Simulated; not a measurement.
# CdF2: the band gap under zero-point and thermal motion, part 2 of 5

Aim: by how much do lattice vibrations shift the gap of CdF2 at 0 K and on heating? The cell was relaxed beforehand at this level; its volume lies 4.9 % under that of the starting entry.

DFT LDA, scalar-relativistic, plane waves, PAW; PAW set soft_1.

So far, gap on the ground-state mesh (eV): step 2 (tighter thresholds) 2.99; step 3 (curvature at the band edges) 2.99.

### Step 4. Linear response at Γ

The response to fields and displacements at Γ gives ε∞, the Born charges and the optical modes.

input.yaml

```yaml
crystal:
  lattice:
    - [0.0, 2.6489442907, 2.6489442907]
    - [2.6489442907, 0.0, 2.6489442907]
    - [2.6489442907, 2.6489442907, 0.0]
  atoms:
    - { symbol: Cd, position: [0.0, 0.0, 0.0] }
    - { symbol: F, position: [0.25, 0.25, 0.25] }
    - { symbol: F, position: [0.75, 0.75, 0.75] }
kpoints:
  mp_grid: { grid: [8, 8, 8] }
hamiltonian:
  xc: lda
  pseudopotentials: { kind: paw, paw: { folder: soft_1 }, xc_functional: pbe }
scf:
  occupations: { method: fixed }
output:
  eigenvalues: true
phonons:
  method: dfpt
  dielectric: true
  rigid_motions: translations
```

Run with:

```bash
$ dft run input.yaml --threads 4 --pin off --max-ram 10240MiB --backend cpu --events-out ev --progress --plain --runs-dir out
```

Numbers of over 12 decimals in the logs are rounded to 6 here.

The program printed:

```text
[...]
Crystal: 3 atoms, lattice volume = 37.175 Å³
Basis set: ecut = 420 eV, 725 PW (Γ), exchange–correlation on 54×54×54 points (8 copies of the dense FFT grid, shifted against one another)
Bands: 21, of which v1, the nominal top of the filled ones, is band 17 counted from 1 (16 counted from 0)
Symmetry: 48 space group operations
k-points: 95 of 512 (irreducible under 4 space group operations, time reversal used)
[...]
SCF iter   1: F=—  HF=-9711.953327 eV  |F-HF|=—  |Δ(HF+E_count)|=         —  Δρ=2.30e-1  dr2=1.67e1  ethr=3.10e-3  ⟨swp⟩=4.6  Hψ=7473  notcnv=0  defer=179
[...]
SCF iter   9: F=-9706.414109 eV  HF=-9706.414109 eV  |F-HF|=6.00e-11  |Δ(HF+E_count)|=   1.14e-8  Δρ=5.52e-7  dr2=8.47e-11  ethr=1.00e-12  ⟨swp⟩=5.9  Hψ=12768  notcnv=0
SCF 1 converged in 9 iterations: F = -9706.414109 eV  dr2 = 8.47e-11
[...]
DFPT response loops at Γ: preconditioner auto → none (the input reference at scf.mixing.eps_inf says where Resta's filter doesn't serve); β = 0.50; Broyden in place of MSR1
SCF converged after 9 iterations
Free energy (F): -9706.414109 eV
[...]
Internal energy: -9706.414109 eV  (E = F + TS)
E sigma→0 (E₀):  -9706.414109 eV
Fermi energy:    6.790800 eV
[...]
--- Band table (eV; the first three rows and the last of 95) ---
  k-point 0: bands = [... 13 lower, 5.6372, 6.3853, 6.3853, 6.3853, 9.7795, 19.3227, 19.3227, 19.3227]
  k-point 1: bands = [... 13 lower, 5.5438, 6.2312, 6.3764, 6.3764, 10.3940, 18.5970, 19.5788, 19.5788]
  k-point 2: bands = [... 13 lower, 5.2524, 5.6229, 6.3901, 6.3901, 11.7611, 17.4212, 20.2460, 20.2460]
  k-point 94: bands = [... 13 lower, 5.1271, 5.1271, 6.0473, 6.7908, 15.0257, 17.9862, 18.5376, 18.5376]
--- Phonons (Γ-DFPT): 2 representative perturbations + reference, on 95 of 512 k-points (Σ response iterations 8) ---
  k mesh reduced under 4 symmetry operations, with k and −k counted as one. Each operation leaves every solved perturbation unchanged. A smaller set is not considered because the run solves the response to a homogeneous field
  ASR residual: 2.298e-4 → 0.000e0 eV/Å²; symmetrization residual: 4.737e-7 eV/Å²
  ASR residual per site (eV/Å²): 6.96e-5 2.30e-4 2.30e-4
  Γ frequencies (cm⁻¹): 0.00 0.00 0.00 236.87 236.87 236.87 318.20 318.20 318.20
  ε∞ (high-frequency dielectric tensor):
        2.935402    -0.000000    -0.000000
        0.000000     2.935402     0.000000
        0.000000     0.000000     2.935402
  ε⁰ (static dielectric tensor: ions relaxed, cell fixed):
        7.958051     0.000000    -0.000000
        0.000000     7.958051     0.000000
       -0.000000     0.000000     7.958051
  ε⁰ − ε∞ (ionic part):
        5.022648     0.000000    -0.000000
        0.000000     5.022648     0.000000
       -0.000000     0.000000     5.022648
  softest optical mode at Γ: 236.87 cm⁻¹; the repairs (sum rule, projections) moved no ω² at Γ by more than (1.83 cm⁻¹)²
  Born effective charges Z* (e; rows j = field, columns β = displacement):
    site 0:
         2.45888   -0.00000   -0.00000
         0.00000    2.45888    0.00000
         0.00000   -0.00000    2.45888
    site 1:
        -1.22944    0.00000   -0.00000
        -0.00000   -1.22944   -0.00000
         0.00000    0.00000   -1.22944
    site 2:
        -1.22944    0.00000    0.00000
        -0.00000   -1.22944   -0.00000
         0.00000    0.00000   -1.22944
  Z* charge neutrality: 1.677e-5 e pre-enforcement
  k-mesh period / interband length: 30.0 Å / 1.35 Å = 22.12 at k = (0.0000, 0.0000, 0.0000), direct gap 3.394 eV — 14 or more, which is no proof of convergence
  optical modes at Γ without the LO–TO term, one row a degenerate level:
      ω (cm⁻¹)  modes    IR ((D/Å)²/amu)
        236.87      3            14.7356
        318.20      3             0.0000
  optical modes at Γ + LO–TO along q̂ = [1.0000, 0.0000, 0.0000]:
      ω (cm⁻¹)  modes    IR ((D/Å)²/amu)
        236.87      2             9.8237
        318.20      3             0.0000
        390.02      1             4.9119
  optical modes at Γ + LO–TO along q̂ = [0.0000, 1.0000, 0.0000]:
      ω (cm⁻¹)  modes    IR ((D/Å)²/amu)
        236.87      2             9.8237
        318.20      3             0.0000
        390.02      1             4.9119
  optical modes at Γ + LO–TO along q̂ = [0.0000, 0.0000, 1.0000]:
      ω (cm⁻¹)  modes    IR ((D/Å)²/amu)
        236.87      2             9.8237
        318.20      3             0.0000
        390.02      1             4.9119
```

Elapsed: 12 s, on 4 threads of Arm Neoverse V1, shared host; peak memory 0.55 GiB.

In the SCF lines HF is the Harris–Foulkes energy and dr2 the Hartree energy of the density residual, in eV; the loop may stop once dr2 is under the threshold and the program's other checks hold. Hψ counts applications of the Hamiltonian.

This step gave:

| Quantity | Value |
| --- | --- |
| VBM k | -0.5, 0.25, -0.25 |
| point group | m-3m |

ε∞:

```
2.94 0.00 0.00
0.00 2.94 0.00
0.00 0.00 2.94
```

ε₀ (ions relaxed, fixed cell):

```
7.96 0.00 0.00
0.00 7.96 0.00
0.00 0.00 7.96
```

Born charge (rows field, columns displacement) (e), principal values of the symmetric part by kind of site:

| atom | atoms with these values | low | middle | high | mean |
| --- | --- | --- | --- | --- | --- |
| Cd1 | 1 | 2.46 | 2.46 | 2.46 | 2.46 |
| F2 | 2 | -1.23 | -1.23 | -1.23 | -1.23 |

In full for Cd1:

```
2.46 0.00 0.00
0.00 2.46 0.00
0.00 0.00 2.46
```

Transverse modes. Infrared lines, with heights relative to the strongest:

| position (cm⁻¹) | label | IR intensity ((D/A)^2/amu), degenerate modes summed, relative |
| --- | --- | --- |
| 237 | T1u | 100 |
| 318 | T2g | 0.0 |

No LO-TO term; unit eigenvectors of the mass-weighted matrix. The modes at Γ (shares of kinetic energy by element, %):

| mode | frequency (cm⁻¹) | symmetry | Cd % | F % |
| --- | --- | --- | --- | --- |
| 1 | 0.0 | T1u | 75 | 25 |
| 2 | 0.0 | T1u | 75 | 25 |
| 3 | 0.0 | T1u | 75 | 25 |
| 4 | 236.9 | T1u | 25 | 75 |
| 5 | 236.9 | T1u | 25 | 75 |
| 6 | 236.9 | T1u | 25 | 75 |
| 7 | 318.2 | T2g | 0 | 100 |
| 8 | 318.2 | T2g | 0 | 100 |
| 9 | 318.2 | T2g | 0 | 100 |

Displacements in mode 5 (236.9 cm⁻¹), the largest set to 1:
```
Cd1 -0.34  0.00  0.00
F2   1.00  0.00  0.00
F3   1.00  0.00  0.00
```

Displacements in mode 9 (318.2 cm⁻¹), the largest set to 1:
```
Cd1  0.00  0.00  0.00
F2  -0.38 -0.14 -1.00
F3   0.38  0.14  1.00
```

The ions raise the dielectric constant from 2.94 to 7.96, as means over the axes. At Γ itself the modes leave out the LO-TO term; with it the longitudinal polar modes lie above their transverse partners.

### Step 5. Phonons

input.yaml, the sections that differ from step 4:

```yaml
kpoints:
  mp_grid: { grid: [9, 9, 9] }
phonons:
  method: dfpt
  qmesh: [3, 3, 3]
  temperatures: { t_max: 1000, t_step: 50 }
  qpath:
    path:
      - [[0.0, 0.0, 0.0], [0.5, 0.0, 0.5], [0.625, 0.25, 0.625]]
      - [[0.375, 0.375, 0.75], [0.0, 0.0, 0.0], [0.5, 0.5, 0.5], [0.5, 0.25, 0.75], [0.5, 0.0, 0.5]]
    npoints: 10
# crystal, hamiltonian, scf, output: as in step 4
```

The program printed:

```text
Warning: phonons: the dynamical matrix that this run interpolates holds no multipole term above the dipole-dipole one, and a site of this crystal is no centre of inversion, so its interpolated transverse optical and acoustic branches and sound speeds can stay off near Gamma, and the density of states and the thermodynamics with them. What a run solves at a wave vector of phonons.qpoints, Gamma apart, where the deck admits one, is free of this, and under fd what a larger phonons.supercell samples
[...]
Crystal: 3 atoms, lattice volume = 37.175 Å³
Basis set: ecut = 420 eV, 725 PW (Γ), exchange–correlation on 54×54×54 points (8 copies of the dense FFT grid, shifted against one another)
Bands: 21, of which v1, the nominal top of the filled ones, is band 17 counted from 1 (16 counted from 0)
Symmetry: 48 space group operations
k-points: 35 of 729
[...]
SCF iter   1: F=—  HF=-9711.953585 eV  |F-HF|=—  |Δ(HF+E_count)|=         —  Δρ=2.30e-1  dr2=1.67e1  ethr=3.10e-3  ⟨swp⟩=4.7  Hψ=2759  notcnv=0  defer=67
[...]
SCF iter  10: F=-9706.414247 eV  HF=-9706.414247 eV  |F-HF|=1.82e-12  |Δ(HF+E_count)|=  1.82e-11  Δρ=1.12e-8  dr2=1.41e-14  ethr=1.00e-12  ⟨swp⟩=6.1  Hψ=3744  notcnv=0
SCF 1 converged in 10 iterations: F = -9706.414247 eV  dr2 = 1.41e-14
[...]
k-points: 75 of 729 (irreducible under 8 space group operations, time reversal used)
[...]
SCF iter   3: F=-9706.414247 eV  HF=-9706.414247 eV  |F-HF|=0.00e0  |Δ(HF+E_count)|=    0.00e0  Δρ=6.46e-8  dr2=6.52e-13  ethr=1.00e-12  ⟨swp⟩=1.0  Hψ=3450  notcnv=0
SCF 2 converged in 3 iterations: F = -9706.414247 eV  dr2 = 6.52e-13
[...]
DFPT response loops at q = (0, 0, 0.333333) (fractional): preconditioner auto → Resta (q_TF=auto, 2.688 Å⁻¹)  ε∞=4.5 (no band partly filled); β = 1.00, the filter's whole step (`scf.mixing.beta` (0.50) is not read by the response loops at its default; to damp them type it under 1.00, their step now; it binds the ground state too); Broyden in place of MSR1
[...]
SCF converged after 10 iterations
Free energy (F): -9706.414247 eV
[...]
Internal energy: -9706.414247 eV  (E = F + TS)
E sigma→0 (E₀):  -9706.414247 eV
Fermi energy:    6.761600 eV
[...]
--- Band table (eV; the first three rows and the last of 35) ---
  k-point 0: bands = [... 13 lower, 5.6373, 6.3853, 6.3853, 6.3853, 9.7795, 19.3227, 19.3227, 19.3227]
  k-point 1: bands = [... 13 lower, 5.5640, 6.2708, 6.3772, 6.3772, 10.2745, 18.7232, 19.5264, 19.5264]
  k-point 2: bands = [... 13 lower, 5.3317, 5.7897, 6.3836, 6.3836, 11.4286, 17.6750, 20.0748, 20.0748]
  k-point 34: bands = [... 13 lower, 4.8425, 5.3758, 6.0797, 6.7616, 14.9214, 17.4553, 18.9019, 18.9660]
--- Phonons (Γ-DFPT): 2 representative perturbations + reference (Σ response iterations 8) ---
  ASR residual: 2.331e-7 → 0.000e0 eV/Å²; symmetrization residual: 4.220e-7 eV/Å²
  ASR residual per site (eV/Å²): 8.39e-9 2.33e-7 2.33e-7
  Γ frequencies (cm⁻¹): 0.00 0.00 0.00 236.87 236.87 236.87 318.20 318.20 318.20
  Unit cell's response to a homogeneous field, on a k mesh of 9×9×9: 1 representative field direction (Σ response iterations 7)
  ε∞ (high-frequency dielectric tensor):
        2.935632    -0.000000    -0.000000
        0.000000     2.935632    -0.000000
        0.000000     0.000000     2.935632
  ε⁰ (static dielectric tensor): not given — the deck does not say what the cell's rigid motions are, and on a molecule in a box or a wire the rigid rotations would enter the sum over the modes at Γ. For a crystal or a slab, whose only rigid motions are the translations, set phonons.rigid_motions: translations.
  Born effective charges Z* (e; rows j = field, columns β = displacement):
    site 0:
         2.45887   -0.00000   -0.00000
         0.00000    2.45887    0.00000
         0.00000   -0.00000    2.45887
    site 1:
        -1.22943    0.00000    0.00000
        -0.00000   -1.22943   -0.00000
         0.00000    0.00000   -1.22943
    site 2:
        -1.22943    0.00000    0.00000
        -0.00000   -1.22943   -0.00000
         0.00000    0.00000   -1.22943
  Z* charge neutrality: 1.528e-5 e pre-enforcement
[...]
optical modes at Γ without the LO–TO term, one row a degenerate level:
      ω (cm⁻¹)  modes    IR ((D/Å)²/amu)
        236.87      3            14.7355
        318.20      3             0.0000
  optical modes at Γ + LO–TO along q̂ = [1.0000, 0.0000, 0.0000]:
      ω (cm⁻¹)  modes    IR ((D/Å)²/amu)
        236.87      2             9.8237
        318.20      3             0.0000
        390.01      1             4.9118
  optical modes at Γ + LO–TO along q̂ = [0.0000, 1.0000, 0.0000]:
      ω (cm⁻¹)  modes    IR ((D/Å)²/amu)
        236.87      2             9.8237
        318.20      3             0.0000
        390.01      1             4.9118
  optical modes at Γ + LO–TO along q̂ = [0.0000, 0.0000, 1.0000]:
      ω (cm⁻¹)  modes    IR ((D/Å)²/amu)
        236.87      2             9.8237
        318.20      3             0.0000
        390.01      1             4.9118
--- Phonons (arbitrary-q DFPT): 4 irreducible q on the 3×3×3 mesh ---
  q = [0.0000, 0.0000, 0.0000] (star 1, of the zone-centre solve; hermiticity 1.44e-7, symmetrization 1.44e-12): -0.00 -0.00 -0.00 236.87 236.87 236.87 318.20 318.20 318.20
  q = [0.0000, 0.0000, 0.3333] (star 8, 2 solved perturbations on 405 of 729 k-point pairs; hermiticity 5.16e-7, symmetrization 2.51e-12): 77.34 77.34 156.93 255.75 255.75 305.92 305.92 309.38 370.74
  q = [0.0000, 0.3333, 0.3333] (star 6, 4 solved perturbations in 720 linear systems a pass and spin channel, the states on 225 of 729 k-point pairs; hermiticity 3.09e-7, symmetrization 2.39e-11): 81.84 81.84 177.84 184.99 184.99 194.87 355.55 355.55 406.03
[...]
sum rule: each row above includes the acoustic sum rule's correction from the zone centre's row sums; it moved no ω² by more than (0.06 cm⁻¹)²
  mesh force constants: q→R imaginary residual 0.00e0; ASR residual 2.331e-7 → 0.000e0 eV/Å²; symmetrization residual 5.329e-15 eV/Å²
  interpolated dispersion: 63 rows × 9 modes
  density of states and harmonic sums: on the 21×21×21 q-mesh, interpolated from the force constants of a 3×3×3 supercell (with the dipole–dipole term)
  largest difference from the sums on the solved wave vectors: F 2.52e-2 eV, S 3.48e-5 and C_V 9.50e-6 eV/K
  zero-point energy: 0.129019 eV/cell   skipped modes (ω ≤ 0): 3   left out of the sums: 3.60e-5 of the cell's modes: C_V's classical limit lies that fraction below 3 k_B per atom; for a crystal, a wire or a layer, F and S can be off by more, and a phonons.interpolated_qmesh denser along its periods is the remedy for the sampling
```

It took 80 s on 4 threads; peak memory 0.99 GiB; 5.1 min of CPU time.

Numbers from this step:

- free energy: -9706.4142 eV
- VBM k: 0.2222, 0.4444, -0.3333
- ε static absent: rigid_motions_undeclared
- lowest on path: 0 cm⁻¹
- zero point energy: 0.1290 eV/cell
- unstable on mesh: no
- share imaginary: 0
- highest frequency: 410.2 cm⁻¹
- mean frequency: 231.2 cm⁻¹
- Debye temperature moment2: 471 K, from the second moment of the spectrum
- log mean frequency: 203.7 cm⁻¹
- gap on the ground-state mesh: 3.018 eV

LO-TO term included. The phonon branches at the labelled points (cm⁻¹):

| point | branch 1 | branch 2 | branch 3 | branch 4 | branch 5 | branch 6 | branch 7 | branch 8 | branch 9 |
| --- | --- | --- | --- | --- | --- | --- | --- | --- | --- |
| Γ | 0 | 0 | 0 | 237 | 237 | 318 | 318 | 318 | 390 |
| halfway | 61 | 61 | 149 | 204 | 204 | 247 | 345 | 345 | 401 |
| X | 111 | 114 | 114 | 153 | 153 | 201 | 365 | 365 | 410 |
| halfway | 112 | 115 | 123 | 164 | 172 | 195 | 362 | 363 | 409 |
| U | 107 | 126 | 142 | 179 | 190 | 216 | 350 | 355 | 404 |
| jump to K | 107 | 126 | 142 | 179 | 190 | 216 | 350 | 355 | 404 |
| halfway | 74 | 80 | 142 | 202 | 280 | 280 | 308 | 331 | 384 |
| Γ | 0 | 0 | 0 | 237 | 237 | 318 | 318 | 318 | 390 |
| halfway | 64 | 64 | 125 | 247 | 247 | 311 | 311 | 313 | 377 |
| L | 87 | 87 | 186 | 268 | 268 | 297 | 297 | 306 | 363 |
| halfway | 97 | 124 | 171 | 196 | 203 | 295 | 296 | 354 | 390 |
| W | 114 | 136 | 139 | 159 | 159 | 291 | 291 | 376 | 404 |
| halfway | 114 | 119 | 128 | 150 | 188 | 208 | 347 | 370 | 408 |
| X | 111 | 114 | 114 | 153 | 153 | 201 | 365 | 365 | 410 |

The phonon branches as a text plot (rows in cm⁻¹):

```
    402 |   *****************                          **********
    385 |***                 ****************       ***
    368 |         *******                    *******   **********
    350 |      ***      *****                        **       *
    333 |   ***            *******                  *       **
    316 |***                 ** ***************   **
    299 |  **                  * ***          **************
    282 |                    ** *                          *
    265 |    **             *  * *            *****
    248 |      *           * **   ***     ****     *        *
    231 |****               *       ******          *        *
    214 |    ** *        ***     ***                 *
    197 |      ** ******* *    **                     *       ***
    180 |        *     ********                **********   ***
    162 |       * *** **    ****              *        *****   **
    145 |      *  ** *   ***    *            *          *********
    128 |    **     *  ******    *          *         **  *****
    111 |           ******** **            *        **  *********
     94 |   *    ***        ****  **            ********
     77 |       *               **        *  ***
     60 |  *   *                 ****    * **
     43 | * ***                   ***     *
     26 |  *                        **  **
      9 |**                          ****
         Γ           X  U|K            Γ         L        W     X
```

Tetrahedra on 21 21 21, mean over bins of 5 cm⁻¹. Table of phonon density of states by wavenumber; read off at these points:

| wavenumber (cm⁻¹) | phonon density of states (1/cm⁻¹/cell) |
| --- | --- |
| 2 | 1.0e-5 |
| 18 | 6.3e-4 |
| 32 | 0.00239 |
| 42 | 0.00416 |
| 58 | 0.00817 |
| 72 | 0.0148 |
| 88 | 0.0374 |
| 92 | 0.0409 |
| 102 | 0.0380 |
| 118 | 0.0194 |
| 128 | 0.0239 |
| 132 | 0.0258 |
| 142 | 0.012 |
| 158 | 0.0274 |
| 172 | 0.0495 |
| 188 | 0.0297 |
| 202 | 0.0221 |
| 212 | 0.0221 |
| 228 | 0.0226 |
| 242 | 0.0207 |
| 258 | 0.0196 |
| 272 | 0.0136 |
| 288 | 0.0208 |
| 298 | 0.0107 |
| 312 | 0.0250 |
| 322 | 0.0334 |
| 328 | 0.0319 |
| 342 | 0.0299 |
| 358 | 0.0281 |
| 372 | 0.0159 |
| 382 | 0.0237 |
| 398 | 0.0321 |
| 402 | 0.0349 |
| 412 | 4.1e-4 |

The highest branch reaches 410 cm⁻¹ on this path, at X. No branch goes imaginary on this path.

(Continued in part 3 of 5.)

[Launcher and loader lines and one remark on files are left out of these logs.]

[Logs are printed without paths, hosts, clocks, repeated set-up lines and the standing remarks that a program may print on its own settings, such as how far it seeks lower states.]

[Hosts, paths, dates, database ids (printed as entryN), source tags and the programs' standing remarks are cut or masked in the printed files.]
